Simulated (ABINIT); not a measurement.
# GaN (P6_3mc): G0W0 in ABINIT against the screening cutoff in the self-energy, part 2 of 2

How does the gap of GaN (P6_3mc) converge in the screening cutoff in the self-energy?

ABINIT 10.8.3; PBE and many-body steps on it, plane waves. Known limits of the many-body steps: not at the basis limit; exchange with frozen shells missing; no spin-orbit coupling; coarse k mesh.

So far. Step 2 (Screening, 3×3×2 mesh, 153 bands, screening to 217.7 eV): Local fields lower ε∞ by 8 %. On a Γ-centred mesh this coarse the value itself is usually too large, while a short band sum pulls it down. Step 5 (2.8 Ha): The gap on the mesh goes from 2.01 eV to 2.03 eV, a correction of +0.02 eV.

The database entry behind the starting cell differs from later determinations by our own check (about 0.3 % short, ideal inner coordinate), so it need not match the best structure at ambient conditions.

### 6. 4 Ha

Level of this step: G0W0 on PBE, plane waves, norm-conserving pseudopotentials (ABINIT).

File run.abi:

```
acell 3*1.0 Angstrom
rprim 
  3.179999999980 0.000000000005 0.000000000000
  -1.589999999994 2.753960784015 0.000000000000
  0.000000000000 0.000000000000 5.166000000000
ntypat 2
znucl 31 7
natom 4
typat 1 1 2 2
xred 
  0.333333333333 0.666666666667 0.000000000000
  0.666666666667 0.333333333333 0.500000000000
  0.333333333333 0.666666666667 0.375000000000
  0.666666666667 0.333333333333 0.875000000000
pp_dirpath "pseudos"
pseudos "Ga.upf, N.upf"
ecut 36
ngkpt 3 3 2
nshiftk 1
shiftk 0 0 0
kptopt 1
chksymbreak 0
istwfk *1
occopt 1
irdwfk 1
optdriver 4
nband 153
gwcalctyp 0
ecutsigx 36
symsigma 1
nkptgw 1
kptgw 
  0.0000000000 0.0000000000 0.0000000000
bdgw 
  17 20
ecuteps 4
irdscr 1
ppmodel 1
indata_prefix "in"
outdata_prefix "out"
tmpdata_prefix "tmp"
```

The run is started by

```bash
$ OMP_NUM_THREADS=1 mpirun -n 8 abinit run.abi > log
```

Log:

```text
.Version 10.8.3 of ABINIT. v10.8.2 released Aug 2026.

 Symmetries : space group P6_3 m c (#186); Bravais hP (primitive hexag.)
[... echo of the input left out ...]
== DATASET  1 ==================================================================
-   mpi_nproc: 8, omp_nthreads: 1 (-1 if OMP is not activated)

--- !DatasetInfo
iteration_state: {dtset: 1, }
dimensions: {natom: 4, nkpt: 6, mband: 153, nsppol: 1, nspinor: 1, nspden: 1, mpw: 3162, }
cutoff_energies: {ecut:  36.0, pawecutdg:  -1.0, }
[...]
18   5.475 -18.443 -21.421   3.287   0.801  -0.249 -18.196   0.248   5.723
       19   7.481 -13.937  -9.460  -3.985   0.823  -0.214 -13.532   0.405   7.886
       20   9.813 -13.383  -8.295  -4.568   0.831  -0.204 -12.951   0.432  10.245

== END DATASET(S) ==============================================================
================================================================================

 -outvars: echo values of variables after computation  --------
           etotal      0.0000000000E+00
            nband         153
             nkpt           6
          spgroup         186
 [... the other variables as echoed above ...]

 Calculation completed.
```

Wall time 4.4 s (8 MPI ranks of Intel Xeon Platinum 8488C (Sapphire Rapids), shared host); peak memory 0.52 GiB; 32 s of CPU time.

This step gave:

| Property | Result |
| --- | --- |
| G0W0 gap on the points computed | 2.163 eV |
| starting gap on the mesh | 2.006 eV |
| k of the valence top | 0, 0, 0 |
| k of the conduction bottom | 0, 0, 0 |
| least direct G0W0 gap on the computed points | 2.163 eV |

Against the run before, the gap moves by +0.136 eV.

### 7. 6 Ha

Changes to run.abi since step 6:

```diff
@@ -35,3 +35,3 @@
   17 20
-ecuteps 4
+ecuteps 6
 irdscr 1
```

Log:

```text
.Version 10.8.3 of ABINIT. v10.8.2 released Aug 2026.

 Symmetries : space group P6_3 m c (#186); Bravais hP (primitive hexag.)
[... echo of the input left out ...]
== DATASET  1 ==================================================================
-   mpi_nproc: 8, omp_nthreads: 1 (-1 if OMP is not activated)

--- !DatasetInfo
iteration_state: {dtset: 1, }
dimensions: {natom: 4, nkpt: 6, mband: 153, nsppol: 1, nspinor: 1, nspden: 1, mpw: 3162, }
cutoff_energies: {ecut:  36.0, pawecutdg:  -1.0, }
[...]
18   5.475 -18.443 -21.421   3.181   0.796  -0.256 -18.281   0.162   5.637
       19   7.481 -13.937  -9.460  -4.003   0.819  -0.221 -13.549   0.388   7.869
       20   9.813 -13.383  -8.295  -4.582   0.828  -0.207 -12.964   0.419  10.232

== END DATASET(S) ==============================================================
================================================================================

 -outvars: echo values of variables after computation  --------
           etotal      0.0000000000E+00
            nband         153
             nkpt           6
          spgroup         186
 [... the other variables as echoed above ...]

 Calculation completed.
```

Wall time 5.9 s (8 MPI ranks); peak memory 0.4 GiB.

This step gave:

```
G0W0 gap on the points computed              : 2.232 eV
starting gap on the mesh                     : 2.006 eV
k of the valence top                         : 0, 0, 0
k of the conduction bottom                   : 0, 0, 0
least direct G0W0 gap on the computed points : 2.232 eV
```

Against the run before, the gap moves by +0.069 eV.

### 8. 8 Ha

Changes to run.abi since step 7:

```diff
@@ -35,3 +35,3 @@
   17 20
-ecuteps 6
+ecuteps 8
 irdscr 1
```

Log:

```text
.Version 10.8.3 of ABINIT. v10.8.2 released Aug 2026.

 Symmetries : space group P6_3 m c (#186); Bravais hP (primitive hexag.)
[... echo of the input left out ...]
== DATASET  1 ==================================================================
-   mpi_nproc: 8, omp_nthreads: 1 (-1 if OMP is not activated)

--- !DatasetInfo
iteration_state: {dtset: 1, }
dimensions: {natom: 4, nkpt: 6, mband: 153, nsppol: 1, nspinor: 1, nspden: 1, mpw: 3162, }
cutoff_energies: {ecut:  36.0, pawecutdg:  -1.0, }
[...]
18   5.475 -18.443 -21.421   3.162   0.795  -0.257 -18.297   0.146   5.622
       19   7.481 -13.937  -9.460  -4.017   0.818  -0.222 -13.561   0.376   7.857
       20   9.813 -13.383  -8.295  -4.583   0.828  -0.208 -12.965   0.418  10.231

== END DATASET(S) ==============================================================
================================================================================

 -outvars: echo values of variables after computation  --------
           etotal      0.0000000000E+00
            nband         153
             nkpt           6
          spgroup         186
 [... the other variables as echoed above ...]

 Calculation completed.
```

It took 7.6 s on 8 MPI ranks; peak memory 1.2 GiB; 56 s of CPU time.

Numbers from this step:

```yaml
g0w0_gap_on_the_points_computed: 2.235 eV
starting_gap_on_the_mesh: 2.006 eV
k_of_the_valence_top: 0, 0, 0
k_of_the_conduction_bottom: 0, 0, 0
least_direct_g0w0_gap_on_the_computed_points: 2.235 eV
```

Against the run before, the gap moves by +0.003 eV.

### 9. Side by side

Times are wall times on 8 MPI ranks of Intel Xeon Platinum 8488C (Sapphire Rapids), shared host, good to a factor of about two. A run's time includes the screening step that it read.

```tsv
run	mesh	bands	screening cutoff (eV)	DFT gap (eV)	gap on the mesh (eV)	direct (eV)	ε∞ used	time
0.8 Ha	3×3×2	153	21.8	2.006	2.580	2.580	9.26	28 s
1.6 Ha	3×3×2	153	43.5	2.006	1.935	1.935	9.26	27 s
2.8 Ha	3×3×2	153	76.2	2.006	2.027	2.027	9.26	27 s
4 Ha	3×3×2	153	108.8	2.006	2.163	2.163	9.26	28 s
6 Ha	3×3×2	153	163.3	2.006	2.232	2.232	9.26	30 s
8 Ha	3×3×2	153	217.7	2.006	2.235	2.235	9.26	32 s
```

### 10. Summary of results

| Item | Value |
| --- | --- |
| 0.8 Ha | 2.580 eV |
| 1.6 Ha | 1.935 eV |
| 2.8 Ha | 2.027 eV |
| 4 Ha | 2.163 eV |
| 6 Ha | 2.232 eV |
| 8 Ha | 2.235 eV |
| known limits | not at the basis limit; exchange with frozen shells missing; no spin-orbit coupling; coarse k mesh |

In words: The setting moved: screening cutoff in the self-energy. From 0.8 Ha to 8 Ha the gap moves by −0.35 eV, not steadily: it passes through 1.94 eV. It holds to 0.03 eV from 6 Ha on. Bands and screening cutoff are coupled, so a series along one setting does not show full convergence. Bands and cutoff are finite, so the gap is not at the basis limit. The miss can reach some tenths of an eV and take either sign; the mesh is an error of its own. In the G0W0 runs levels were corrected at 1 k point alone, so a gap called «on the mesh» is the least over those, and an edge elsewhere would be missed. The 3×3×2 mesh is coarse for this cell, which bears on the long-range parts of exchange and screening. The norm-conserving file of at least one element keeps a d shell over frozen s and p shells of the same row. Exchange with those shells is missing from the self-energy, an error of 0.3 to 0.9 eV in cases checked, whose sign depends on which edge lies on those atoms. The many-body steps are scalar-relativistic: spin-orbit coupling is not in them.

[Paths, hosts, dates, memory and timing lines, banners, echoed tables and standing remarks are left out of the program output.]

[Logs are printed without paths, hosts, clocks, repeated set-up lines and the standing remarks that a program may print on its own settings, such as how far it seeks lower states.]

[Runs of the session that timed out or met a known fault of the program may be left out.]

[Hosts, paths, dates, database ids (printed as entryN), source tags and the programs' standing remarks are cut or masked in the printed files.]

[G0W0 gaps are taken among the corrected bands and points alone; a level outside them can change the order at an edge.]

[Where the unnamed code stands beside ABINIT at settings called matched, ABINIT's density can come from a denser mesh and the files from another edition; pairs whose starting gaps differed by over 0.03 eV were left out, so agreement reads better than it is.]
